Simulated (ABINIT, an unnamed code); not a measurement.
## A GW run on SrClF (P4/nmm) in ABINIT, with inputs changed

Aim: change inputs of a GW run on SrClF (P4/nmm) and see what moves.

Calculated with ABINIT 10.8.3; LDA and many-body steps on it, plane waves.

## 1. The starting structure

It takes space group P4/nmm (No. 129, tetragonal). Conventional cell: a = 4.126 Å, b = 4.126 Å, c = 6.958 Å, α = 90.00°, β = 90.00°, γ = 90.00°. Nearest to Sr lie 4 F at 2.49 Å and 6 Cl at 3.07 to 3.89 Å. Nearest to Cl lie 6 Sr at 3.07 to 3.89 Å. F has 4 Sr at 2.49 Å nearest. Farther neighbours and most contacts between anions are not listed.

Structure file:

```cif
data_structure
_symmetry_space_group_name_H-M 'P 1'
_symmetry_Int_Tables_number 1
_cell_length_a 4.1259
_cell_length_b 4.1259
_cell_length_c 6.9579
_cell_angle_alpha 90.000
_cell_angle_beta 90.000
_cell_angle_gamma 90.000
_cell_volume 118.44
loop_
_atom_site_label
_atom_site_type_symbol
_atom_site_fract_x
_atom_site_fract_y
_atom_site_fract_z
_atom_site_occupancy
Sr1 Sr 0.50000 0.00000 0.20150 1
Sr2 Sr 0.00000 0.50000 0.79850 1
Cl3 Cl 0.50000 0.00000 0.64290 1
Cl4 Cl 0.00000 0.50000 0.35710 1
F5 F 0.00000 0.00000 0.00000 1
F6 F 0.50000 0.50000 0.00000 1
```

The cell and positions come from the Crystallography Open Database and are kept as given unless a step says otherwise.

## 2. Screening, 4×4×2 mesh, 133 bands, screening to 141.5 eV

This step: ABINIT 10.8.3; RPA screening on LDA, plane waves, norm-conserving pseudopotentials.

The RPA dielectric matrix is built and inverted for each q.

run.abi reads:

```
acell 3*1.0 Angstrom
rprim 
  4.125900000000 0.000000000000 0.000000000000
  0.000000000000 4.125900000000 0.000000000000
  0.000000000000 0.000000000000 6.957900000000
ntypat 3
znucl 38 17 9
natom 6
typat 1 1 2 2 3 3
xred 
  0.500000000000 0.000000000000 0.201500000000
  0.000000000000 0.500000000000 0.798500000000
  0.500000000000 0.000000000000 0.642900000000
  0.000000000000 0.500000000000 0.357100000000
  0.000000000000 0.000000000000 0.000000000000
  0.500000000000 0.500000000000 0.000000000000
pp_dirpath "pseudos"
pseudos "Sr.upf, Cl.upf, F.upf"
ecut 36
ngkpt 4 4 2
nshiftk 1
shiftk 0 0 0
kptopt 1
chksymbreak 0
istwfk *1
occopt 1
irdwfk 1
optdriver 3
nband 133
ecuteps 5.2
inclvkb 2
awtr 1
symchi 1
indata_prefix "in"
outdata_prefix "out"
tmpdata_prefix "tmp"
```

On the command line:

```bash
$ OMP_NUM_THREADS=1 mpirun -n 4 abinit run.abi > log
```

What it wrote:

```text
.Version 10.8.3 of ABINIT. v10.8.2 released Aug 2026.

 Symmetries : space group P4/n m m (#129); Bravais tP (primitive tetrag.)
[... echo of the input left out ...]
== DATASET  1 ==================================================================
-   mpi_nproc: 4, omp_nthreads: 1 (-1 if OMP is not activated)

--- !DatasetInfo
iteration_state: {dtset: 1, }
dimensions: {natom: 6, nkpt: 12, mband: 133, nsppol: 1, nspinor: 1, nspden: 1, mpw: 8295, }
cutoff_energies: {ecut:  36.0, pawecutdg:  -1.0, }
electrons: {nelect:   4.80000000E+01, charge:   0.00000000E+00, occopt:   1.00000000E+00, tsmear:   1.00000000E-02, }

 SCREENING: Calculation of the susceptibility and dielectric matrices

 Based on a program developped by R.W. Godby, V. Olevano, G. Onida, and L. Reining.
 Incorporated in ABINIT by V. Olevano, G.-M. Rignanese, and M. Torrent.
.Using double precision arithmetic ; gwpc =  8

[... cell and pseudopotentials left out ...]
--------------------------------------------------------------------------------

 ==== K-mesh for the wavefunctions ====
 Number of points in the irreducible wedge :    12
[... list of points left out ...]
 Together with 16 symmetry operations and time-reversal symmetry
 yields    32 points in the full Brillouin Zone.

 ==== Q-mesh for the screening function ====
 Number of points in the irreducible wedge :    12
[... list of points left out ...]
 Together with 16 symmetry operations and time-reversal symmetry
 yields    32 points in the full Brillouin Zone.

 setmesh: FFT mesh size selected  =    30x   30x   50
          total number of points  =        45000

 vcoul_init : cutoff-mode = AUXILIARY_FUNCTION
 q-points for optical limit:   1
     1)      0.000010    0.000020    0.000030

- screening: taking advantage of time-reversal symmetry
- Maximum band index for partially occupied states nbvw = 24
- Remaining bands to be divided among processors   nbcw = 109
- Number of bands treated by each node ~27

 Number of electrons calculated from density =   48.0000; Expected =   48.0000
 average of density, n =  0.060052
 r_s =    1.5841
 omega_plasma =   23.6385 [eV]

 calculating chi0 at frequencies [eV] :
  1    0.000000E+00    0.000000E+00
  2    0.000000E+00    2.363851E+01

--------------------------------------------------------------------------------
  q-point number  1        q = ( 0.000000, 0.000000, 0.000000) [r.l.u.]
--------------------------------------------------------------------------------
[... chi0 elements left out ...]
 For q-point:  0.000010 0.000020 0.000030
  dielectric constant =   2.8507
  dielectric constant without local fields =   3.2595

  Average fulfillment of the sum rule on Im[epsilon] for q-point    1 :     60.80  [%]
[... wings left out ...]
  q-point number  2        q = ( 0.250000, 0.000000, 0.000000) [r.l.u.]
--------------------------------------------------------------------------------
[... chi0 elements left out ...]
  Average fulfillment of the sum rule on Im[epsilon] for q-point    2 :     68.77  [%]

 [... 10 further q-points ...]
```

It took 4 min on 4 MPI ranks of Arm Neoverse V1, shared host; peak memory 2.5 GiB.

Numbers from this step:

| Quantity | Value |
| --- | --- |
| ε∞ with local fields, on this mesh, along the program's q direction | 2.851 |
| the same without local fields | 3.260 |
| plasma frequency | 23.64 eV |
| plane waves in the screening matrix | 437 |

Local fields lower ε∞ by 13 %. On a Γ-centred mesh this coarse the value itself is usually too large, while a short band sum pulls it down.

## 3. Base

The self-energy is evaluated for the states that the input lists, and the levels follow from it, in one-shot runs by the linearised quasiparticle equation.

This step: G0W0 on LDA, plane waves, norm-conserving pseudopotentials.

run.abi, as its differences from that of step 2:

```diff
@@ -27,8 +27,15 @@
 irdwfk 1
-optdriver 3
+optdriver 4
 nband 133
+gwcalctyp 0
+ecutsigx 36
+symsigma 1
+nkptgw 1
+kptgw 
+  0.0000000000 0.0000000000 0.0000000000
+bdgw 
+  23 26
 ecuteps 5.2
-inclvkb 2
-awtr 1
-symchi 1
+irdscr 1
+ppmodel 1
 indata_prefix "in"
```

What it wrote:

```text
.Version 10.8.3 of ABINIT. v10.8.2 released Aug 2026.

 Symmetries : space group P4/n m m (#129); Bravais tP (primitive tetrag.)
[... echo of the input left out ...]
== DATASET  1 ==================================================================
-   mpi_nproc: 4, omp_nthreads: 1 (-1 if OMP is not activated)

--- !DatasetInfo
iteration_state: {dtset: 1, }
dimensions: {natom: 6, nkpt: 12, mband: 133, nsppol: 1, nspinor: 1, nspden: 1, mpw: 8295, }
cutoff_energies: {ecut:  36.0, pawecutdg:  -1.0, }
electrons: {nelect:   4.80000000E+01, charge:   0.00000000E+00, occopt:   1.00000000E+00, tsmear:   1.00000000E-02, }

 SIGMA: Calculation of the GW corrections

 Based on a program developped by R.W. Godby, V. Olevano, G. Onida, and L. Reining.
 Incorporated in ABINIT by V. Olevano, G.-M. Rignanese, and M. Torrent.
.Using double precision arithmetic ; gwpc =  8

[... cell and pseudopotentials left out ...]
--------------------------------------------------------------------------------

 ==== K-mesh for the wavefunctions ====
 Number of points in the irreducible wedge :    12
[... list of points left out ...]
 Together with 16 symmetry operations and time-reversal symmetry
 yields    32 points in the full Brillouin Zone.

 ==== Q-mesh for screening function ====
 Number of points in the irreducible wedge :    12
[... list of points left out ...]
 Together with 16 symmetry operations and time-reversal symmetry
 yields    32 points in the full Brillouin Zone.

 vcoul_init : cutoff-mode = AUXILIARY_FUNCTION
 q-points for optical limit:   1
     1)      0.000010    0.000020    0.000030
 setmesh: FFT mesh size selected  =    48x   48x   75
          total number of points  =       172800

 Number of electrons calculated from density =   48.0000; Expected =   48.0000
 average of density, n =  0.060052
 r_s =    1.5841
 omega_plasma =   23.6385 [eV]

 === KS Band Gaps ===
  >>>> For spin  1
   Minimum direct gap =   5.6138 [eV], located at k-point      :   0.0000  0.0000  0.0000
   Fundamental gap    =   5.6138 [eV], Top of valence bands at :   0.0000  0.0000  0.0000
                                       Bottom of conduction at :   0.0000  0.0000  0.0000
 SIGMA fundamental parameters:
 PLASMON POLE MODEL  1
 number of plane-waves for SigmaX                 8295
 number of plane-waves for SigmaC and W            437
 number of plane-waves for wavefunctions          8295
 number of bands                                   133
 number of independent spin polarizations            1
 number of spinorial components                      1
 number of k-points in IBZ                          12
 number of q-points in IBZ                          12
 number of symmetry operations                      16
 number of k-points in BZ                           32
 number of q-points in BZ                           32
 number of frequencies for dSigma/dE                 9
 frequency step for dSigma/dE [eV]                0.25
 number of omega for Sigma on real axis              0
 max omega for Sigma on real axis  [eV]           0.00
 zcut for avoiding poles [eV]                     0.10

 EPSILON^-1 parameters (SCR file):
 dimension of the eps^-1 matrix on file            437
 dimension of the eps^-1 matrix used               437
 number of plane-waves for wavefunctions          8295
 number of bands                                   133
 number of q-points in IBZ                          12
 number of frequencies                               2
 number of real frequencies                          1
 number of imag frequencies                          1

 matrix elements of self-energy operator (all in [eV])

 Perturbative Calculation

--- !SelfEnergy_ee
iteration_state: {dtset: 1, }
kpoint     : [   0.000,    0.000,    0.000, ]
spin       : 1
KS_gap     :    5.614
QP_gap     :    8.786
Delta_QP_KS:    3.172
data: !SigmaeeData |
     Band     E0 <VxcDFT>   SigX SigC(E0)      Z dSigC/dE  Sig(E)    E-E0       E
       23   2.589 -14.696 -19.172   2.559   0.819  -0.221 -16.266  -1.570   1.019
       24   2.589 -14.696 -19.172   2.559   0.819  -0.221 -16.266  -1.570   1.019
       25   8.203  -9.633  -4.648  -3.135   0.866  -0.155  -8.032   1.602   9.804
       26   8.355 -10.055  -5.068  -3.342   0.861  -0.161  -8.638   1.417   9.772

== END DATASET(S) ==============================================================
================================================================================

 -outvars: echo values of variables after computation  --------
           etotal      0.0000000000E+00
            nband         133
             nkpt          12
          spgroup         129
 [... the other variables as echoed above ...]

 Calculation completed.
```

Run time: 20 s. Hardware: 4 MPI ranks; peak memory 2.1 GiB; 79 s of CPU time.

This step gave:

```
G0W0 gap on the points computed              : 8.753 eV
starting gap on the mesh                     : 5.614 eV
k of the valence top                         : 0, 0, 0
k of the conduction bottom                   : 0, 0, 0
Z at the valence top                         : 0.819
Z at the conduction bottom                   : 0.861
least direct G0W0 gap on the computed points : 8.753 eV
```

The gap on the mesh goes from 5.61 eV to 8.75 eV, a correction of +3.14 eV.

## 4. Fewer bands in the self-energy

run.abi, as its differences from that of step 3:

```diff
@@ -28,3 +28,3 @@
 optdriver 4
-nband 133
+nband 34
 gwcalctyp 0
```

What it wrote:

```text
.Version 10.8.3 of ABINIT. v10.8.2 released Aug 2026.

 Symmetries : space group P4/n m m (#129); Bravais tP (primitive tetrag.)
[... echo of the input left out ...]
== DATASET  1 ==================================================================
-   mpi_nproc: 4, omp_nthreads: 1 (-1 if OMP is not activated)

--- !DatasetInfo
iteration_state: {dtset: 1, }
dimensions: {natom: 6, nkpt: 12, mband: 34, nsppol: 1, nspinor: 1, nspden: 1, mpw: 8295, }
cutoff_energies: {ecut:  36.0, pawecutdg:  -1.0, }
electrons: {nelect:   4.80000000E+01, charge:   0.00000000E+00, occopt:   1.00000000E+00, tsmear:   1.00000000E-02, }

 SIGMA: Calculation of the GW corrections

 Based on a program developped by R.W. Godby, V. Olevano, G. Onida, and L. Reining.
 Incorporated in ABINIT by V. Olevano, G.-M. Rignanese, and M. Torrent.
.Using double precision arithmetic ; gwpc =  8

[... cell and pseudopotentials left out ...]
--------------------------------------------------------------------------------

 ==== K-mesh for the wavefunctions ====
 Number of points in the irreducible wedge :    12
[... list of points left out ...]
 Together with 16 symmetry operations and time-reversal symmetry
 yields    32 points in the full Brillouin Zone.

 ==== Q-mesh for screening function ====
 Number of points in the irreducible wedge :    12
[... list of points left out ...]
 Together with 16 symmetry operations and time-reversal symmetry
 yields    32 points in the full Brillouin Zone.

 vcoul_init : cutoff-mode = AUXILIARY_FUNCTION
 q-points for optical limit:   1
     1)      0.000010    0.000020    0.000030
 setmesh: FFT mesh size selected  =    48x   48x   75
          total number of points  =       172800

 Number of electrons calculated from density =   48.0000; Expected =   48.0000
[...]
number of k-points in IBZ                          12
 number of q-points in IBZ                          12
 number of symmetry operations                      16
 number of k-points in BZ                           32
 number of q-points in BZ                           32
 number of frequencies for dSigma/dE                 9
 frequency step for dSigma/dE [eV]                0.25
 number of omega for Sigma on real axis              0
 max omega for Sigma on real axis  [eV]           0.00
 zcut for avoiding poles [eV]                     0.10

 EPSILON^-1 parameters (SCR file):
 dimension of the eps^-1 matrix on file            437
 dimension of the eps^-1 matrix used               437
 number of plane-waves for wavefunctions          8295
 number of bands                                   133
 number of q-points in IBZ                          12
 number of frequencies                               2
 number of real frequencies                          1
 number of imag frequencies                          1

 matrix elements of self-energy operator (all in [eV])

 Perturbative Calculation

--- !SelfEnergy_ee
iteration_state: {dtset: 1, }
kpoint     : [   0.000,    0.000,    0.000, ]
spin       : 1
KS_gap     :    5.614
QP_gap     :    8.604
Delta_QP_KS:    2.990
data: !SigmaeeData |
     Band     E0 <VxcDFT>   SigX SigC(E0)      Z dSigC/dE  Sig(E)    E-E0       E
       23   2.589 -14.696 -19.172   4.318   0.843  -0.187 -14.829  -0.134   2.455
       24   2.589 -14.696 -19.172   4.318   0.843  -0.187 -14.829  -0.134   2.455
       25   8.203  -9.633  -4.648  -1.783   0.892  -0.121  -6.777   2.857  11.060
       26   8.355 -10.055  -5.068  -1.697   0.895  -0.118  -7.111   2.944  11.298

== END DATASET(S) ==============================================================
================================================================================

 -outvars: echo values of variables after computation  --------
           etotal      0.0000000000E+00
            nband          34
             nkpt          12
          spgroup         129
 [... the other variables as echoed above ...]

 Calculation completed.
```

Elapsed: 8.7 s, on 4 MPI ranks; peak memory 1.6 GiB.

This step gave:

| Quantity | Value |
| --- | --- |
| G0W0 gap on the points computed | 8.605 eV |
| starting gap on the mesh | 5.614 eV |
| k of the valence top | 0, 0, 0 |
| k of the conduction bottom | 0, 0, 0 |
| Z at the valence top | 0.843 |
| Z at the conduction bottom | 0.892 |
| least direct G0W0 gap on the computed points | 8.605 eV |

## 5. Contour deformation on a plasmon-pole file

run.abi, as its differences from that of step 4:

```diff
@@ -28,4 +28,4 @@
 optdriver 4
-nband 34
-gwcalctyp 0
+nband 133
+gwcalctyp 2
 ecutsigx 36
@@ -39,3 +39,2 @@
 irdscr 1
-ppmodel 1
 indata_prefix "in"
```

What it wrote:

```text
.Version 10.8.3 of ABINIT. v10.8.2 released Aug 2026.

 Symmetries : space group P4/n m m (#129); Bravais tP (primitive tetrag.)
================================================================================
 Values of the parameters that define the memory need of the present run
     intxc =       0    ionmov =       0      iscf =       7    lmnmax =       6
     lnmax =       6     mgfft =      72  mpssoang =       3    mqgrid =    3552
     natom =       6  nloc_mem =       1    nspden =       1   nspinor =       1
    nsppol =       1      nsym =      16    n1xccc =    2501    ntypat =       3
    occopt =       1   xclevel =       1
-    mband =         133        mffmem =           1         mkmem =           3
       mpw =        8295          nfft =      145800          nkpt =          12
================================================================================
  Rough estimation (10% accuracy) of disk space for files :
================================================================================

--------------------------------------------------------------------------------
------------- Echo of variables that govern the present computation ------------
--------------------------------------------------------------------------------
 -outvars: echo values of preprocessed input variables --------
            acell      1.8897261259E+00  1.8897261259E+00  1.8897261259E+00 Bohr

             bdgw          23      26
      chksymbreak           0
             ecut      3.60000000E+01 Hartree
          ecuteps      5.20000000E+00 Hartree
         ecutsigx      3.60000000E+01 Hartree
          ecutwfn      3.60000000E+01 Hartree
-          fftalg         312
        gwcalctyp           2
           irdscr           1
           irdwfk           1

[...]
setmesh: FFT mesh size selected  =    48x   48x   75
          total number of points  =       172800

 Number of electrons calculated from density =   48.0000; Expected =   48.0000
 average of density, n =  0.060052
 r_s =    1.5841
 omega_plasma =   23.6385 [eV]

 === KS Band Gaps ===
  >>>> For spin  1
   Minimum direct gap =   5.6138 [eV], located at k-point      :   0.0000  0.0000  0.0000
   Fundamental gap    =   5.6138 [eV], Top of valence bands at :   0.0000  0.0000  0.0000
                                       Bottom of conduction at :   0.0000  0.0000  0.0000
 SIGMA fundamental parameters:
 CONTOUR DEFORMATION
 number of plane-waves for SigmaX                 8295
 number of plane-waves for SigmaC and W            437
 number of plane-waves for wavefunctions          8295
 number of bands                                   133
 number of independent spin polarizations            1
 number of spinorial components                      1
 number of k-points in IBZ                          12
 number of q-points in IBZ                          12
 number of symmetry operations                      16
 number of k-points in BZ                           32
 number of q-points in BZ                           32
 number of frequencies for dSigma/dE                 9
 frequency step for dSigma/dE [eV]                0.25
 number of omega for Sigma on real axis              0
 max omega for Sigma on real axis  [eV]           0.00
 zcut for avoiding poles [eV]                     0.10

 EPSILON^-1 parameters (SCR file):
 dimension of the eps^-1 matrix on file            437
 dimension of the eps^-1 matrix used               437
 number of plane-waves for wavefunctions          8295
 number of bands                                   133
 number of q-points in IBZ                          12
 number of frequencies                               2
 number of real frequencies                          1
 number of imag frequencies                          1

 matrix elements of self-energy operator (all in [eV])

 Perturbative Calculation

--- !ERROR
message: |
    Fatal error

--- !ERROR
message: |
    Fatal error

--- from the log ---
Fatal error
```

Run time: 4.8 s. Hardware: 4 MPI ranks; peak memory 0.56 GiB.

The run stopped with an error after 4.8 s.

The fault put into this input: contour deformation on a plasmon-pole file.

## 6. Side by side

Times are wall times on 4 MPI ranks of Arm Neoverse V1, shared host, good to a factor of about two. A run's time includes the screening step that it read.

```tsv
run	mesh	bands	screening cutoff (eV)	DFT gap (eV)	gap on the mesh (eV)	direct (eV)	ε∞ used	time
base	4×4×2	133	141.5	5.614	8.753	8.753	2.85	4.3 min
fewer bands in the self-energy	4×4×2	34	141.5	5.614	8.605	8.605	2.85	4.2 min
```

## 7. Summary of results

* base: 8.753 eV
* fewer bands in the self-energy: 8.605 eV
* known limits: not at the basis limit; no spin-orbit coupling; coarse k mesh

**Reading.** Fewer bands in the self-energy: −0.148 eV against base (keys changed: nband). Bands and cutoff are finite, so the gap is not at the basis limit. The miss can reach some tenths of an eV and take either sign; the mesh is an error of its own. In the G0W0 runs levels were corrected at 1 k point alone, so a gap called «on the mesh» is the least over those, and an edge elsewhere would be missed. The 4×4×2 mesh is coarse for this cell, which bears on the long-range parts of exchange and screening. The many-body steps are scalar-relativistic: spin-orbit coupling is not in them.

[Paths, hosts, dates, memory and timing lines, banners, echoed tables and standing remarks are left out of the program output.]

[Logs are printed without paths, hosts, clocks, repeated set-up lines and the standing remarks that a program may print on its own settings, such as how far it seeks lower states.]

[Runs of the session that timed out or met a known fault of the program may be left out.]

[Hosts, paths, dates, database ids (printed as entryN), source tags and the programs' standing remarks are cut or masked in the printed files.]

[G0W0 gaps are taken among the corrected bands and points alone; a level outside them can change the order at an edge.]

[Where the unnamed code stands beside ABINIT at settings called matched, ABINIT's density can come from a denser mesh and the files from another edition; pairs whose starting gaps differed by over 0.03 eV were left out, so agreement reads better than it is.]
